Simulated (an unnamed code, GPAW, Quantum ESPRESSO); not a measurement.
# Monolayer Al2ZnS4: surface electronic structure, part 3 of 8

Aim: the bands that angle-resolved photoemission would see on monolayer Al2ZnS4, and the vacuum level.

unnamed code, Quantum ESPRESSO 7.5 and GPAW 26.7.0; DFT, LDA, plane-wave PAW, default files, scalar-relativistic (the session's first sound run).

So far, work function, upper face (eV): step 3 (relaxing the atoms) 6.96.

### 4. Layer-resolved bands, DOS and potential (continued)

A(k,E), middle over k along the path and E. Zero: Fermi level.

Ten even steps from '_' (0.04 eV⁻¹) to '@' (2.65 eV⁻¹), each cell a mean:
```
::::......::::::----==--::--====::......____________..::::::
::::::::..........--==++++++==--::::........____..::::..::::
__................__..::--::..____..::::......::::::__....__
________________________________________..::::::..__..______
____________________________________..______________________
________________________________________....____..__________
____________________________________________....____________
__________________................__________________________
____________________________________________________________
______________________........______________________________
::::::..........::--==++**++====--------::::::..........::::
........::::==++**####%%@@@@##==::::::--==++++++++==::......
......::--++++++====##%%##%%%%##**--::............::--::....
------------::::::++++::::::==++**##**==::............------
----------::::--++==..______..----::==++++++======----------
::::::::::::::----..__________..::--::::--====++++--::::::::
::::::::::::----::..............::......::......::----::::::
--::::....::--::..______________..::::....______....::------
--------====--..__________________..::::............::------
::::::--::::..______________________..--::::::::::::::::::::
....::----..__________________________..--::................
==----..____..........................____::--------------==
```
Columns: k along the path (Å⁻¹) from 0 to 2.69; rows upwards: E (eV) from -7.7 to 2.65.

A(k,E), bottom over k along the path and E. Zero: Fermi level.

Ten even steps from '_' (0.02 eV⁻¹) to '@' (2.02 eV⁻¹), each cell a mean:
```
++==--==**##**==--==++######**++==----::..__________::++++++
============++**====--::::::::--::::..::--::......--++----==
--------------++**--..................::::::------==::::----
______________....==--..__..::++==--......::------..::::____
__________________..--==--====....::==::..........::::______
______________________::--::________..::----::::--::________
________________________________________....::--..__________
____________________________________________________________
____________________________________________________________
____________________________________________________________
____________________________________________________________
____________________________________________________________
______................................______________..______
--::..........__......::::::::......::::::....______....::--
::::::::::::::::::--==%%@@%%++--::....::::--========----::::
..::::----------++##@@%%**%%@@####**++--------------::::::..
::::......::==++++%%**==--==**%%====++####**++++==::....::::
........::++====++--..........::++--::::::::----==++::......
....::==**==--==--....______....::==--............::==--::..
::--++==::::--::__________________::--::............::==--::
++==::..........__________________........__________..::==++
....____..::--::::::::::::::::::::::--..____......______....
```
Columns: k along the path (Å⁻¹) from 0 to 2.69; rows upwards: E (eV) from -7.7 to 2.65.

Peaks of A(k,E) at the labelled points: for each region the eleven nearest the zero at most, each over 6 % of that point's highest, and the highest may be left out; weight and spread sum the levels within three half widths or 0.3 eV, so near peaks share levels. Peaks of the spectral function, the first 40 of 103 rows:

```csv
point,weight on,E (eV),A (1/eV),weight near the peak,rms spread of levels (eV)
K,total,-6.2,6.658,6,0.22
K,total,-5.7,3.939,5,0.263
K,total,-5,2.505,3,0.419
K,total,-4.5,2.409,3,0.44
K,total,-3.9,3.588,3,0.28
K,total,-2.92,2.018,2,0.275
K,total,-2.4,1.921,2,0.275
K,total,-0.48,1.68,1,0
K,total,1.78,2.036,2,0.209
K,total,2.18,2.305,3,0.315
K,total,2.5,2.134,2,0.176
K,top,-6.16,4.835,4.13,0.18
K,top,-5.58,2.512,3.282,0.285
K,top,-4.5,1.233,0.709,0.168
K,top,-3.9,0.569,0.835,0.262
K,top,-2.92,1.411,1.096,0.242
K,top,-2.4,0.672,1.096,0.242
K,top,-0.48,1.537,0.95,0
K,middle,-7.48,1.53,0.974,0.11
K,middle,-6.26,1.22,1.283,0.289
K,middle,-5.7,1.066,0.912,0.248
K,middle,-5,0.957,0.772,0.268
K,middle,-4.5,0.767,1.123,0.461
K,middle,-3.9,1.591,1.22,0.254
K,middle,-2.92,0.427,0.635,0.236
K,middle,-2.38,0.837,0.635,0.236
K,middle,2.18,1.105,1.023,0.247
K,bottom,-7.02,1.507,0.935,0.065
K,bottom,-6.3,0.481,0.317,0.236
K,bottom,-5.72,0.245,0.229,0.243
K,bottom,-5,0.709,0.437,0.152
K,bottom,-3.92,1.16,0.74,0.123
K,bottom,-2.4,0.108,0.068,0.261
K,bottom,1.78,1.259,0.911,0.175
K,bottom,2.52,1.3,0.923,0.146
Γ,total,-5.06,2.165,1,0
Γ,total,-4.34,3.606,2,0
Γ,total,-3.46,2.481,3,0.226
Γ,total,-3,4.01,5,0.37
Γ,total,-2.52,3.821,4,0.253
```

The DOS has structure finer than the step of the table below, so its rows give means over 1 eV, whole bins alone (the curve runs from -17.7 to 3.67 eV). Peaks (eV: height): total -6.0: 16.6, -4.4: 5.73, -2.6: 6.30, -0.5: 5.85; S 3p -4.9: 3.86, -4.4: 4.40, -2.6: 5.67, -0.5: 5.21; Zn 3d -6.0: 13.4; Al 3p -13.3: 0.768, -4.9: 0.786, 2.5: 1.00, 3.3: 1.81; S 3s -14.7: 2.58, -14.0: 1.78, -13.2: 4.12, -11.6: 2.90.

* holds the states left over by the projection beside any projected weight of its own. Table of DOS by E, zero at the Fermi level; means over each step; 7 of 8 lines; values in states/eV/cell:

```csv
E (eV),total,S 3p,Zn 3d,Al 3p,S 3s,Al 3s,Zn 4s
-17,0,0,0,0,0,0,0
-16,0.357,0.00642,0,0.0402,0.226,0.0840,2.2e-4
-15,2.32,0.0361,3.2e-4,0.464,1.59,0.219,0.00347
-14,1.60,0.0184,6.6e-4,0.373,1.12,0.0677,0.00697
-13,1.76,0.0192,0.00485,0.265,1.39,0.0490,0.0307
-12,1.73,0.0192,0.0917,0.00379,1.41,0.00170,0.196
-11,0.246,0.00216,0.0178,6.2e-4,0.218,2.3e-5,0.00671
-10,0,0,0,0,0,0,0
-9,0.210,0.126,1.0e-4,0.0183,0.00252,0.0602,2.0e-5
-8,1.68,1.02,0.0146,0.0999,0.0796,0.457,0.00277
-7,3.68,1.59,1.28,0.275,0.109,0.368,0.0318
-6,10.8,2.26,7.60,0.525,0.132,0.112,0.0966
-5,4.43,3.06,0.391,0.590,0.142,0.0926,0.111
-4,4.12,3.20,0.144,0.391,0.125,0.0488,0.159
-3,3.85,3.39,0.0936,0.151,0.0685,0.0219,0.0400
-2,1.79,1.52,0.110,0.0324,0.0249,0.00559,0.0307
-1,2.46,2.13,0.143,0.0236,0.0442,0.0142,0.0286
0,1.54,0.942,0.0662,0.231,0.0659,0.115,0.00825
1,1.61,0.302,0.00111,0.499,0.132,0.422,9.2e-4
2,3.23,0.758,0.00175,0.739,0.181,0.918,0.00659
3,2.60,0.346,8.7e-4,1.04,0.166,0.242,0.0162
```

Sums over each group's atoms; a table of it gives point samples, which can step over narrow peaks. DOS of the group against E, zero at the Fermi level; 7 of 12 lines; values in states/eV:

```csv
E (eV),layer 2: Zn 3d,other layers: S 3p,layer 1: S 3p,layer 3: S 3p,layer 1: S 3s,other layers: Al 3p,middle: Al 3p
-17,0,0,0,0,0,0,0
-16,0,0.00298,1.9e-5,5.0e-4,5.0e-6,0.0104,0.00465
-15,3.7e-4,0.0314,4.0e-4,0.0121,3.9e-4,0.402,0.103
-14,4.3e-4,0.00871,7.3e-5,0.00915,2.3e-4,0.132,0.332
-13,0.00307,0.00763,6.5e-4,0.00225,0.00213,0.0150,0.142
-12,0.0708,9.0e-4,0.0154,0.00367,1.21,5.6e-4,0.00236
-11,5.4e-5,0,4.5e-6,0,6.2e-4,0,1.6e-6
-10,0,0,0,0,0,0,0
-9,0,0.00583,0,3.6e-4,0,8.4e-4,9.6e-5
-8,0.00371,0.683,1.8e-4,0.0492,1.1e-4,0.0520,0.0163
-7,0.123,0.556,0.00965,0.269,1.2e-4,0.121,0.0220
-6,10.9,1.65,0.202,0.409,0.0447,0.385,0.186
-5,0.393,2.21,0.271,0.917,0.0544,0.303,0.366
-4,0.157,1.86,0.343,0.858,0.0570,0.0768,0.326
-3,0.0433,1.06,0.275,1.05,0.00975,0.0202,0.0995
-2,0.0902,0.0380,0.771,0.113,0.0151,0.00369,0.00535
-1,0.125,0.0313,1.34,0.110,0.0165,0.00213,0.0102
0,0.0590,0.0418,0.480,0.0242,0.00333,0.225,0.0220
1,8.6e-4,0.206,0.0119,0.0779,1.5e-4,0.475,0.0615
2,0.00235,0.627,0.0240,0.239,0.00117,0.509,0.216
3,5.0e-4,0.106,0.00747,0.0440,0.00101,0.501,0.315
```

This run's widths, added to any smearing of the DOS itself: Gaussian 0.2 eV, Lorentzian 0.2 eV plus 0.03 an eV of depth. Intensity against binding energy, zero at the Fermi level; values in % of the maximum within 13 eV:

```csv
binding energy (eV),21.2 eV,100 eV,150 eV,1486.7 eV,8047.8 eV
-1,1.99,0.381,0.345,0.464,0.661
0,18.1,2.64,2.24,3.06,4.51
1,51.6,7.12,5.98,7.58,8.91
2,37.3,5.21,4.52,6.09,7.55
3,59.0,6.33,5.69,9.64,12.9
4,58.5,7.95,7.40,13.0,23.6
5,56.5,13.9,13.5,19.3,27.1
6,76.0,94.0,94.1,94.5,49.0
7,31.1,17.6,17.4,20.5,20.7
8,15.7,3.55,3.49,6.68,14.7
9,3.80,1.29,1.26,2.28,5.28
10,1.30,0.842,0.793,1.84,6.16
11,-,1.70,1.46,5.67,24.5
12,-,4.80,3.96,18.5,85.7
13,-,2.50,2.18,15.4,77.6
14,-,1.91,1.74,15.1,80.0
15,-,1.45,1.38,14.5,80.7
16,-,0.450,0.430,3.94,21.6
17,-,0.181,0.171,1.04,5.31
```

Maxima picked by a test of local sharpness, so broad peaks and shoulders can be missing; peaks within 0.45 eV of a curve's cut are left out. Valence peaks, by row:

```csv
photon energy (eV),binding energy (eV),height (% of the maximum within 13 eV),main shell,its share (%)
21.2,7.35,29.23,S 3p,86.05
21.2,6.25,82.75,S 3p,54.25
21.2,4.35,63.94,S 3p,96.27
21.2,3.3,58.27,S 3p,98.02
21.2,2.6,87.06,S 3p,98.33
21.2,0.6,100,S 3p,98.56
100,11.7,5.987,S 3s,74.48
100,6.15,100,Zn 3d,96.41
100,2.6,9.549,S 3p,72.56
100,0.6,12.76,S 3p,78.86
150,11.7,4.946,S 3s,69.61
150,6.1,100,Zn 3d,96.98
150,2.6,8.459,S 3p,69.26
150,0.6,10.51,S 3p,74.57
1487,14.7,16.4,S 3s,93.98
1487,13.3,21.36,S 3s,95.54
1487,11.7,22.18,S 3s,90.19
1487,6.1,100,Zn 3d,92.02
1487,2.6,13.03,S 3p,73.83
1487,0.6,13.36,S 3p,71.41
8048,14.7,91.1,S 3s,96.39
8048,13.3,109.3,S 3s,96.86
8048,11.7,100,S 3s,93.11
8048,7.45,23.57,Al 3s,38.88
8048,6.1,50.38,Zn 3d,60.6
8048,5,27.24,S 3s,36.67
8048,4.35,26.89,Zn 4s,33.38
8048,2.6,14.04,S 3p,55.59
8048,0.6,15.57,S 3p,45.59
```

From the Fermi level. The planar mean, electrostatic potential by z:

```csv
z (Å),"planar mean, electrostatic potential (eV)"
0.0,5.24
0.5,4.56
1.0,3.87
1.5,3.67
2.0,3.67
2.5,3.67
3.0,3.67
3.5,3.67
4.0,3.67
4.5,3.67
5.0,3.66
5.5,3.61
6.0,3.41
6.5,2.48
7.0,-1.83
7.5,-8.12
8.0,-11.1
8.5,-6.88
9.0,-4.31
9.5,-0.106
10.0,-0.518
10.5,-5.30
11.0,-6.32
11.5,-5.04
12.0,-4.63
12.5,-6.85
13.0,-7.70
13.5,-4.57
14.0,1.87
14.5,3.68
15.0,0.341
15.5,-6.71
16.0,-10.7
16.5,-5.23
17.0,2.53
17.5,6.03
18.0,6.76
18.5,6.92
19.0,6.95
19.5,6.96
20.0,6.96
20.5,6.96
21.0,6.96
21.5,6.96
22.0,6.96
22.5,6.96
23.0,6.63
23.5,5.94
```

Shapes are the site's partial DOS without matrix elements, which overweights lines from ligand s bands. Table of intensity by emission energy less the core level's binding energy, zero at the Fermi level; read off at these points; 7 of 11 lines; values in % of the unpolarised maximum:

```csv
emission energy less the core level's binding energy (eV),S K-beta,"S K-beta, E along x","S K-beta, E along y","S K-beta, E along z","S L2,3",Zn L-alpha,Al K-beta
-17.50,0.519,0.503,0.503,0.551,3.05,0.238,3.88
-17.00,0.595,0.566,0.566,0.651,4.86,0.262,5.86
-16.50,0.718,0.662,0.662,0.831,9.92,0.290,10.2
-16.00,0.932,0.819,0.819,1.16,24.6,0.324,20.5
-15.50,1.23,1.05,1.05,1.59,53.2,0.365,40.0
-15.00,1.49,1.28,1.28,1.91,87.0,0.418,63.1
-14.50,1.59,1.42,1.42,1.91,97.3,0.486,73.4
-14.00,1.61,1.47,1.47,1.89,91.7,0.582,68.3
-13.50,1.68,1.51,1.51,2.02,99.5,0.724,58.8
-13.00,1.73,1.58,1.58,2.02,80.9,0.947,40.8
-12.50,1.82,1.71,1.71,2.05,57.4,1.35,20.3
-12.00,2.07,1.96,1.96,2.28,75.5,1.88,10.4
-11.50,2.32,2.25,2.25,2.46,70.2,2.08,6.79
-11.00,2.63,2.65,2.65,2.59,29.1,1.87,5.16
-10.50,3.23,3.34,3.34,3.00,9.07,1.83,4.53
-10.00,4.38,4.62,4.62,3.90,4.42,2.13,4.67
-9.50,6.84,7.38,7.38,5.74,2.97,2.73,5.95
-9.00,12.6,13.9,13.9,9.94,2.65,3.78,9.95
-8.50,22.3,24.4,24.4,18.0,3.69,5.71,16.9
-8.00,32.3,33.8,33.8,29.4,6.20,9.77,23.0
-7.50,41.9,43.0,43.0,39.7,8.44,20.0,32.4
-7.00,52.0,54.7,54.7,46.6,7.74,46.4,53.8
-6.50,64.6,68.3,68.3,57.4,7.95,87.1,81.2
-6.00,71.8,75.9,75.9,63.7,9.53,96.6,91.9
-5.50,79.1,83.6,83.6,70.1,10.5,61.3,95.0
-5.00,91.8,93.2,93.2,89.1,10.2,29.3,99.9
-4.50,99.7,97.1,97.1,105,9.18,15.1,92.5
-4.42,100.0,97.0,97.0,106,9.07,13.8,90.0
-4.22,99.4,95.8,95.8,107,8.89,11.3,82.0
-4.00,97.5,93.8,93.8,105,8.71,9.31,71.4
-3.50,93.6,92.0,92.0,96.9,7.65,6.45,48.0
-3.00,94.6,97.7,97.7,88.4,5.02,5.10,33.3
-2.82,94.1,98.7,98.7,85.1,4.14,4.88,29.5
-2.50,86.9,92.5,92.5,75.6,3.09,4.58,22.9
-2.00,62.8,68.0,68.0,52.5,2.16,4.00,12.6
-1.50,51.5,51.9,51.9,50.6,1.87,3.64,7.46
-1.00,59.2,43.0,43.0,91.5,3.14,3.60,8.09
-0.72,62.6,37.1,37.1,114,3.96,3.49,10.1
-0.62,61.8,34.8,34.8,116,4.03,3.39,10.8
-0.50,59.0,32.0,32.0,113,3.91,3.22,11.6
0.00,33.6,19.4,19.4,61.5,2.02,2.12,10.6
0.50,13.8,9.42,9.42,22.2,0.520,1.22,4.81
1.00,6.79,5.11,5.11,10.1,0.225,0.824,2.14
```

Sums over each group's atoms; left-over states aren't shared out by site. Site centres, by row:

```csv
group,element,shell,occupied states,centre of occupied part (eV),centre up to the window's top (eV)
layer 1,S,3s,1.85,-10.89,-10.84
layer 1,S,3p,5.128,-2.148,-2.04
layer 2,Zn,4s,0.7525,-6.93,-6.353
layer 2,Zn,3d,9.95,-5.996,-5.984
layer 3,S,3s,1.636,-12.53,-11.5
layer 3,S,3p,4.699,-4.149,-3.689
middle,Al,3s,0.8189,-8.267,-3.132
middle,Al,3p,1.691,-8.069,-4.697
other layers,S,3s,3.21,-13.58,-11.62
other layers,S,3p,9.353,-5.162,-4.385
other layers,Al,3s,0.8115,-9.528,-3.743
other layers,Al,3p,1.619,-8.546,-2.497
```

Window up to 3.7 eV. Shell moments, by row:

```csv
element,shell,occupied states an atom,centre of occupied part (eV),rms width of occupied part (eV),centre up to the window's top (eV),rms width up to the window's top (eV)
S,3s,1.674,-12.58,3.042,-11.39,4.963
S,3p,4.795,-4.108,2.252,-3.619,2.735
Zn,4s,0.7525,-6.93,3.91,-6.353,4.466
Zn,3d,9.95,-5.996,1.183,-5.984,1.215
Al,3s,0.8152,-8.895,3.833,-3.434,6.021
Al,3p,1.655,-8.302,4.556,-3.376,6.321
Zn,4p*,0.456,-3.271,2.358,1.606,2.58
```

The spectra weight each projected shell by its atomic cross section (Dirac–Hartree–Slater) and angular factor, for linear light with the analyser at 30° from the polarisation. Broadening, on top of any smearing of the DOS itself: a Gaussian of 0.2 eV and a Lorentzian of 0.2 eV plus 0.03 times the binding energy (full widths), Fermi edge at 77 K. Each atom is damped by exp[−depth/(λ cos θ)], θ = 30° from the normal, λ from the universal curve. Curves are cut 10 eV under the photon energy, above any shell that the free atom's threshold puts out of reach, or at the lower edge of the window: 11 eV at 21.2 eV, 17.8 eV at 100 eV, 17.8 eV at 150 eV, 17.8 eV at 1486.7 eV and 17.8 eV at 8047.8 eV. A star in tables and legends marks shells that hold the states left over by the projection (1.1 % of the filled ones), a stand-in for orbitals that the files don't project on. Dipole terms alone, which is rough above 3 keV; no background, satellites or final-state effects.

How the area divides among the shells (%):

```csv
shell,21.2 eV,100 eV,150 eV,1486.7 eV,8047.8 eV
S 3s,0.0,7.0,6.1,31.7,74.5
S 3p,87.9,18.6,16.4,17.7,6.7
Zn 4s,0.1,0.3,0.3,1.7,6.7
Zn 3d,10.9,72.9,76.3,45.8,6.9
Al 3s,0.7,0.5,0.4,2.4,5.0
```

Cross sections used, in Mb an electron:

```csv
shell,21.2 eV,100 eV,150 eV,1486.7 eV,8047.8 eV
S 3s,-,0.12,0.067,9.8e-4,1.5e-5
S 3p,1.1,0.13,0.071,2.5e-4,8.4e-7
Zn 4s,0.018,0.026,0.016,4.0e-4,1.1e-5
Zn 3d,0.39,0.78,0.51,0.0011,1.5e-6
Al 3s,0.15,0.053,0.028,3.5e-4,4.3e-6
```

Measured cost: 16 s on 8 threads of Arm Neoverse N1, shared host (unnamed code, SCF, states at listed k-points, fields at the nuclei and DOS, LDA, Al2ZnS4, 7 atoms, k-mesh 12×12×1, cutoff 420 eV).

[end of part 3 of 8]

[Logs are printed without paths, hosts, clocks, repeated set-up lines and the standing remarks that a program may print on its own settings, such as how far it seeks lower states.]

[Hosts, paths, dates, database ids (printed as entryN), source tags and the programs' standing remarks are cut or masked in the printed files.]

[Maps of the electrostatic potential energy from the unnamed code leave out the sawtooth potential of an applied field or a dipole correction, so their vacuum need not be flat; work functions include it.]
